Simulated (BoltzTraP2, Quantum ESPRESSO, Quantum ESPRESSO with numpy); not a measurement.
# MgS: polar coupling, polarons and model mobilities

Wanted: Fröhlich constants, polaron energies and a first estimate of mobilities in MgS. The cell was relaxed beforehand at this level; its volume lies 0.9 % under that of the starting entry.

Program: Quantum ESPRESSO 7.5. Level of theory: DFT PBEsol, scalar-relativistic, plane waves, GBRV ultrasoft pseudopotentials. Results are calculated unless marked as measured.

### 1. The starting structure

It takes space group F-43m (No. 216, cubic). Conventional cell: a = 5.648 Å, b = 5.648 Å, c = 5.648 Å, α = 90.00°, β = 90.00°, γ = 90.00°. Mg has 4 S at 2.45 Å nearest. S has 4 Mg at 2.45 Å nearest. Farther neighbours and most contacts between anions are not listed.

Coordinates:

```cif
data_structure
_symmetry_space_group_name_H-M 'F-43m'
_symmetry_Int_Tables_number 216
_cell_length_a 5.6484
_cell_length_b 5.6484
_cell_length_c 5.6484
_cell_angle_alpha 90.000
_cell_angle_beta 90.000
_cell_angle_gamma 90.000
_cell_volume 180.21
loop_
_atom_site_label
_atom_site_type_symbol
_atom_site_symmetry_multiplicity
_atom_site_Wyckoff_symbol
_atom_site_fract_x
_atom_site_fract_y
_atom_site_fract_z
_atom_site_occupancy
Mg1 Mg 4 a 0.00000 0.00000 0.00000 1
S1 S 4 c 0.25000 0.25000 0.25000 1
```

### 2. Ground state

The self-consistent density of the unstrained cell, on which its band runs build.

The input, scf.in:

```
&control
   calculation = 'scf'
   prefix = 'x'
   outdir = './tmp'
   pseudo_dir = './pseudo'
   tprnfor = .true.
   tstress = .true.
/
&system
   ibrav = 0
   nat = 2
   ntyp = 2
   ecutwfc = 45.0
   ecutrho = 270.0
   occupations = 'fixed'
   nbnd = 10
/
&electrons
   conv_thr = 1.0d-12
   mixing_beta = 0.7
   electron_maxstep = 100
/
ATOMIC_SPECIES
 Mg     24.3050  Mg.upf
 S      32.0600  S.upf
CELL_PARAMETERS angstrom
     0.000000000    2.824188178    2.824188178
     2.824188178    0.000000000    2.824188178
     2.824188178    2.824188178    0.000000000
ATOMIC_POSITIONS crystal
 Mg     0.000000000   0.000000000   0.000000000
 S      0.750000000   0.750000000   0.750000000
K_POINTS automatic
 6 6 6 0 0 0
```

On the command line:

```sh
OMP_NUM_THREADS=1 mpirun -n 4 pw.x -nk 4 -in scf.in > scf.out
```

The program printed:

```text
Program PWSCF v.7.5

     This program is part of the open-source Quantum ESPRESSO suite
     for quantum simulation of materials; please cite
         "P. Giannozzi et al., J. Phys.:Condens. Matter 21 395502 (2009);
         "P. Giannozzi et al., J. Phys.:Condens. Matter 29 465901 (2017);
         "P. Giannozzi et al., J. Chem. Phys. 152 154105 (2020);
     in publications or presentations arising from this work. More details at

     Message from routine setup:
[...]
Total force =     0.000000     Total SCF correction =     0.000000

     Computing stress (Cartesian axis) and pressure

          total   stress  (Ry/bohr**3)                   (kbar)     P=        0.02
   0.00000017   0.00000000  -0.00000000            0.02        0.00       -0.00
  -0.00000000   0.00000017   0.00000000           -0.00        0.02        0.00
   0.00000000   0.00000000   0.00000017            0.00        0.00        0.02

     Writing all to output data dir ./tmp/x.save/ :
     XML data file, charge density, pseudopotentials, collected wavefunctions

   JOB DONE.
[key lines of the parts left out:]
!    total energy              =    -149.33469883 Ry
convergence has been achieved in  11 iterations
```

The job ended after 3.2 s (4 MPI ranks of Arm Neoverse V2, shared host; peak memory 0.08 GiB; 12 s of CPU time).

Numbers from this step:

```yaml
free_energy: -2031.8021 eV
energy_per_atom: -1015.9010 eV
volume_per_atom: 22.53 Å³
pressure: 0.002 GPa
gap_on_the_ground_state_mesh: 3.329 eV
```

At this level the gap is 3.33 eV on the k-mesh of the self-consistent run, which can miss the band edges.

### 3. Effective masses

Central differences along 13 directions give the curvature at each extremum. Two step lengths are used, which the caption names.

The input, bands.in:

```
&control
  verbosity = 'high'
   calculation = 'bands'
   prefix = 'x'
   outdir = './tmp'
   pseudo_dir = './pseudo'
/
&system
  nbnd = 16
   ibrav = 0
   nat = 2
   ntyp = 2
   ecutwfc = 45.0
   ecutrho = 270.0
   occupations = 'fixed'
/
&electrons
  diago_full_acc = .true.
  diago_thr_init = 1.0d-9
   conv_thr = 1.0d-12
   mixing_beta = 0.7
   electron_maxstep = 100
/
ATOMIC_SPECIES
 Mg     24.3050  Mg.upf
 S      32.0600  S.upf
CELL_PARAMETERS angstrom
     0.000000000    2.824188178    2.824188178
     2.824188178    0.000000000    2.824188178
     2.824188178    2.824188178    0.000000000
ATOMIC_POSITIONS crystal
 Mg     0.000000000   0.000000000   0.000000000
 S      0.750000000   0.750000000   0.750000000
K_POINTS crystal
 159
   0.000000000  0.000000000  0.000000000 1
   0.000000000  0.003595868  0.003595868 1
   0.003595868  0.000000000  0.003595868 1
   0.003595868  0.003595868  0.000000000 1
   0.002542663  0.002542663  0.005085325 1
  -0.002542663  0.002542663  0.000000000 1
   0.002542663  0.005085325  0.002542663 1
  -0.002542663  0.000000000  0.002542663 1
      [... 151 more points cut here ...]
```

On the command line:

```sh
OMP_NUM_THREADS=1 mpirun -n 4 pw.x -nk 4 -in bands.in > bands.out
```

The program printed:

```text
[banner, memory and clock lines left out]
Program PWSCF v.7.5

     Atomic positions and unit cell read from directory:
     ./tmp/x.save/

     Message from routine setup:
     using ibrav=0 with symmetry is DISCOURAGED, use correct ibrav instead

     G-vector sticks info

     bravais-lattice index     =            0
     lattice parameter (alat)  =       7.5476  a.u.
     unit-cell volume          =     304.0237 (a.u.)^3
     number of atoms/cell      =            2
     number of atomic types    =            2
     number of electrons       =        16.00
[...]
k = 0.0051-0.0000 0.0000 (  1471 PWs)   bands (ev):

   -70.4134 -37.3775 -37.3775 -37.3775  -8.2873   3.0034   3.0040   3.0040
[...]
k =-0.0000 0.0051 0.0000 (  1471 PWs)   bands (ev):

[...]
k = 0.0000-0.0000 0.0051 (  1471 PWs)   bands (ev):

[...]
[... levels at further points cut ...]
          k = 0.0110-0.0110-0.0110 (  1471 PWs)   bands (ev):

   -70.4134 -37.3775 -37.3775 -37.3775  -8.2859   2.9904   3.0033   3.0033
     6.3465  10.8618  10.8693  10.8693  13.7149  13.7149  16.6156  16.8074

     XML data file, pseudopotentials, collected wavefunctions
```

Elapsed: 15 s, on 4 MPI ranks; peak memory 0.08 GiB; 60 s of CPU time.

Numbers from this step:

```
gap                             : 3.329 eV
least direct gap at the extrema : 3.329 eV
```

Principal masses from central differences at 0.008 and 0.03 1/Å; none where several bands meet, where no mass tensor could be fitted or where the gap at the point is too small for a parabola; 0.04 and 0.08 1/Å away from Γ, where the plane-wave count jumps with k. Band extrema:

| band | point | k1 | k2 | k3 | valleys in the zone | degeneracy | E - E_VBM (eV) | direct gap there (eV) | m1 (m_e) | m2 (m_e) | m3 (m_e) | DOS mass of one valley (m_e) | conductivity mass (m_e) | non-parabolicity (1/eV) |
| --- | --- | --- | --- | --- | --- | --- | --- | --- | --- | --- | --- | --- | --- | --- |
| conduction | Γ | 0 | 0 | 0 | 1 | 1 | 3.329 | 3.329 | 0.25 | 0.25 | 0.25 | 0.25 | 0.25 | - |
| conduction | X | 0 | 0.5 | 0.5 | 3 | 1 | 3.704 | 4.758 | 0.383 | 0.383 | 0.6 | 0.445 | 0.435 | - |
| valence | Γ | 0 | 0 | 0 | 1 | 3 | 0 | 3.329 | - | - | - | - | - | - |

The refined gap is 3.329 eV, within a few meV of the value on the ground-state mesh. The valence top is threefold here, which spin–orbit coupling would split.

### 4. Deformation potentials

Levels of different cells share no zero. Differences between bands need none; single edges are taken against the potential at the nuclei and a deep semicore band.

This step: DFT PBEsol, scalar-relativistic, plane waves, GBRV ultrasoft pseudopotentials (Quantum ESPRESSO with numpy post-processing).

Numbers from this step:

```yaml
bulk_modulus: 58 GPa
conduction_volume_potential: -1.833 eV, from the deepest semicore band
valence_volume_potential: 3.029 eV, from the deepest semicore band
c11: 70.8 GPa
c12: 51.4 GPa
c44: 28 GPa
shear_deformation_potential_b: -0.873 eV (Bir-Pikus, valence band at Γ)
shear_deformation_potential_d: -3.444 eV (Bir-Pikus, valence band at Γ)
u_of_the_x_valleys: 2.265 eV, Herring-Vogt Xi_u of that conduction valley
effective_acoustic_potentials: 1.83, 6.07 eV, electrons and holes, as the scattering model takes them: the volume part, with a shear part where a uniaxial potential or b and d were obtained; below cubic symmetry the r.m.s. over the strain directions that were run, each counted once
volume_deformation_potential_of_the_gap: -4.862 eV, dE_gap/dlnV
pressure_coefficient_of_the_gap: 83.8 meV/GPa
```

Central differences at +-0.01; hydro per unit volume strain; trig: xy = yz = xz; mean over a degenerate set; potential at the nuclei: smooth potential under a Gaussian of 0.2 Å, mean over atoms; neither reference gives absolute potentials. Deformation, by row:

| strain | band | point | kx (Å⁻¹) | ky (Å⁻¹) | kz (Å⁻¹) | dE/d(strain), from the electrostatic potential at the nuclei (eV) | the same from the deepest semicore band (eV) | lowest branch less the mean (eV) | highest branch less the mean (eV) |
| --- | --- | --- | --- | --- | --- | --- | --- | --- | --- |
| hydro | conduction | Γ | 0 | 0 | 0 | -2.916 | -1.833 | - | - |
| hydro | conduction | X | -1.112 | 0 | 0 | 2.816 | 3.9 | - | - |
| hydro | valence | Γ | 0 | 0 | 0 | 1.945 | 3.029 | 0 | 0 |
| zz | conduction | Γ | 0 | 0 | 0 | -2.917 | -1.829 | - | - |
| zz | conduction | X | -1.112 | 0 | 0 | 2.058 | 3.146 | - | - |
| zz | conduction | X | 0 | 0 | -1.112 | 4.323 | 5.411 | - | - |
| zz | valence | Γ | 0 | 0 | 0 | 1.944 | 3.032 | -1.745 | 0.873 |
| trig | conduction | Γ | 0 | 0 | 0 | -0.07 | -0.074 | - | - |
| trig | conduction | X | -1.112 | 0 | 0 | 0.01 | 0.007 | - | - |
| trig | valence | Γ | 0 | 0 | 0 | -0.002 | -0.005 | -11.93 | 5.966 |

One per cent more volume, by uniform scaling, moves the gap of 3.33 eV by -49 meV.

### 5. Linear response at Γ

Polar scattering is set by the two dielectric constants and the longitudinal optical modes, which linear response at the zone centre gives.

This step: DFT PBEsol, scalar-relativistic, plane waves, GBRV ultrasoft pseudopotentials (Quantum ESPRESSO 7.5).

The input, ph.in:

```
phonons
&inputph
   prefix = 'x'
   outdir = './tmp'
   fildyn = 'g.dyn'
   tr2_ph = 1.0d-16
   epsil = .true.
/
0.000000000 0.000000000 0.000000000
```

scf.in is that of step 2.

On the command line:

```sh
OMP_NUM_THREADS=1 mpirun -n 4 ph.x -nk 4 -in ph.in > ph.out
```

The program printed:

```text
[banner, memory and clock lines left out]
Program PHONON v.7.5

     ./tmp/x.save/

     IMPORTANT: XC functional enforced from input :
     Exchange-correlation= PBESOL
                           (   1   4  10   8   0   0   0)
     Any further DFT definition will be discarded
     Please, verify this is what you really want

     G-vector sticks info

     Reading collected, re-writing distributed wavefunctions in ./tmp/

     Number and degeneracy of irreps per q-point
       N         xq(1)         xq(2)         xq(3)   N irreps
[...]
freq (    1) =      -0.724727 [THz] =     -24.174293 [cm-1]
     freq (    2) =      -0.724727 [THz] =     -24.174293 [cm-1]
     freq (    3) =      -0.724727 [THz] =     -24.174293 [cm-1]
     freq (    4) =       9.945150 [THz] =     331.734480 [cm-1]
     freq (    5) =       9.945150 [THz] =     331.734480 [cm-1]
     freq (    6) =       9.945150 [THz] =     331.734480 [cm-1]
 **************************************************************************

     Mode symmetry, T_d (-43m)  point group:

     freq (   1-   3) =        -24.2  [cm-1]   --> T_2  G_15 P_4   I+R
     freq (   4-   6) =        331.7  [cm-1]   --> T_2  G_15 P_4   I+R
```

Run time: 39 s. Hardware: 4 MPI ranks; peak memory 0.37 GiB.

This step gave:

- Γ frequencies: -24.17, -24.17, -24.17, 331.7, 331.7, 331.7 cm⁻¹ (negative: imaginary), no sum rule, no LO-TO term
- Γ symmetry: T_2 G_15 P_4 I+R, T_2 G_15 P_4 I+R, T_2 G_15 P_4 I+R, T_2 G_15 P_4 I+R, T_2 G_15 P_4 I+R, T_2 G_15 P_4 I+R

ε∞:

```
4.21 0.00 0.00
0.00 4.21 0.00
0.00 0.00 4.21
```

Born charge (rows field, columns displacement), before the sum rule (e), principal values of the symmetric part by kind of site:

| atom | atoms with these values | low | middle | high | mean |
| --- | --- | --- | --- | --- | --- |
| Mg1 | 1 | 1.89 | 1.89 | 1.89 | 1.89 |
| S2 | 1 | -1.91 | -1.91 | -1.91 | -1.91 |

In full for S2:

```
-1.91  0.00  0.00
 0.00 -1.91  0.00
 0.00  0.00 -1.91
```

Normalised displacements of the dynamical-matrix file; no sum rule. Modes at Γ, with each element's share of the kinetic energy (negative means imaginary):

| mode | frequency (cm⁻¹) | symmetry | Mg % | S % |
| --- | --- | --- | --- | --- |
| 1 | -24.2 | T_2 G_15 P_4 I+R | 43 | 57 |
| 2 | -24.2 | T_2 G_15 P_4 I+R | 43 | 57 |
| 3 | -24.2 | T_2 G_15 P_4 I+R | 43 | 57 |
| 4 | 331.7 | T_2 G_15 P_4 I+R | 57 | 43 |
| 5 | 331.7 | T_2 G_15 P_4 I+R | 57 | 43 |
| 6 | 331.7 | T_2 G_15 P_4 I+R | 57 | 43 |

Displacements in mode 2 (-24.2 cm⁻¹), the largest set to 1:
```
Mg1 0.25 1.00 0.44
S2  0.25 1.00 0.44
```

Displacements in mode 6 (331.7 cm⁻¹), the largest set to 1:
```
Mg1  0.02 -1.00 -0.61
S2  -0.02  0.76  0.47
```

The three lowest modes stand at up to 24 cm⁻¹ in size, where pure translations would give zero.

### 6. Modes, infrared intensities and the static constant

The dynamical matrix is diagonalised with the sum rule, and the modes' dipoles give the ionic part of the static constant.

The input, dynmat.in:

```
&input
   fildyn = 'g.dyn'
   asr = 'simple'
   fileig = 'dynmat.eig'
   lperm = .true.
/
```

On the command line:

```sh
dynmat.x -in dynmat.in > dynmat.out
```

The program printed:

```text
[banner, memory and clock lines left out]
Program DYNMAT v.7.5

     Reading Dynamical Matrix from file g.dyn
     ...Force constants read
     ...epsilon and Z* read
     A direction for q was not specified:TO-LO splitting will be absent

     Polarizability (A^3 units)
     multiply by 0.483094 for Clausius-Mossotti correction
        11.508057   -0.000000    0.000000
         0.000000   11.508057   -0.000000
         0.000000   -0.000000   11.508057

     IR activities are in (D/A)^2/amu units

# mode   [cm-1]    [THz]      IR
    1     -0.00   -0.0000    0.0000
    2     -0.00   -0.0000    0.0000
    3      0.00    0.0000    0.0000
    4    332.70    9.9740    6.0013
    5    332.70    9.9740    6.0013
    6    332.70    9.9740    6.0013

Electronic dielectric permittivity tensor (relative, adimensional)
[...]
... with zone-center polar mode contributions
[...]
-0.000000    6.776784    0.000000
        -0.000000    0.000000    6.776784
```

Wall time 0.47 s (1 thread); peak memory 0.37 GiB.

Numbers from this step:

- frequencies: 0, 0, 0, 332.7, 332.7, 332.7 cm⁻¹

Unit eigenvectors of the mass-weighted matrix after the sum rule; no LO-TO term. The modes at Γ (shares of kinetic energy by element, %):

| mode | frequency (cm⁻¹) | symmetry | Mg % | S % |
| --- | --- | --- | --- | --- |
| 1 | 0.0 | T_2 G_15 P_4 I+R | 43 | 57 |
| 2 | 0.0 | T_2 G_15 P_4 I+R | 43 | 57 |
| 3 | 0.0 | T_2 G_15 P_4 I+R | 43 | 57 |
| 4 | 332.7 | T_2 G_15 P_4 I+R | 57 | 43 |
| 5 | 332.7 | T_2 G_15 P_4 I+R | 57 | 43 |
| 6 | 332.7 | T_2 G_15 P_4 I+R | 57 | 43 |

Displacements in mode 6 (332.7 cm⁻¹), the largest set to 1:
```
Mg1  0.00  0.00  1.00
S2   0.00  0.00 -0.76
```

Each mode apart, no LO-TO term. Infrared lines, with heights relative to the strongest:

| position (cm⁻¹) | lines merged | label | IR intensity, relative |
| --- | --- | --- | --- |
| 333 | 3 | T_2 G_15 P_4 I+R | 100 |

ε₀ (ions relaxed, fixed cell):

```
6.78 0.00 0.00
0.00 6.78 0.00
0.00 0.00 6.78
```

The highest mode in this list at Γ, 332.7 cm⁻¹, has its largest share on Mg (57 % of the kinetic energy). The strongest infrared line lies at 333 cm⁻¹ (T_2 G_15 P_4 I+R).

### 7. Zone-centre modes with the field of longitudinal waves

The input, dynmat.in:

```
&input
   fildyn = 'g.dyn'
   asr = 'simple'
   fileig = 'dynmat.eig'
   q(1) = 1.0
   q(2) = 0.0
   q(3) = 0.0
/
```

On the command line:

```sh
dynmat.x -in dynmat.in > dynmat.out
```

The program printed:

```text
[banner, memory and clock lines left out]
Program DYNMAT v.7.5

     Reading Dynamical Matrix from file g.dyn
     ...Force constants read
     ...epsilon and Z* read

     Polarizability (A^3 units)
     multiply by 0.483094 for Clausius-Mossotti correction
        11.508057   -0.000000    0.000000
         0.000000   11.508057   -0.000000
         0.000000   -0.000000   11.508057

     IR activities are in (D/A)^2/amu units

# mode   [cm-1]    [THz]      IR
    1     -0.00   -0.0000    0.0000
    2     -0.00   -0.0000    0.0000
    3      0.00    0.0000    0.0000
    4    332.70    9.9740    6.0013
    5    332.70    9.9740    6.0013
    6    422.10   12.6544    6.0013
```

Wall time 0.47 s (1 thread); peak memory 0.37 GiB.

Numbers from this step:

```yaml
frequencies: 0, 0, 0, 332.7, 332.7, 422.1 cm⁻¹
```

(Continued in part 2 of 2.)

[Launcher and loader lines and one remark on files are left out of these logs.]

[Logs are printed without paths, hosts, clocks, repeated set-up lines and the standing remarks that a program may print on its own settings, such as how far it seeks lower states.]

[Hosts, paths, dates, database ids (printed as entryN), source tags and the programs' standing remarks are cut or masked in the printed files.]
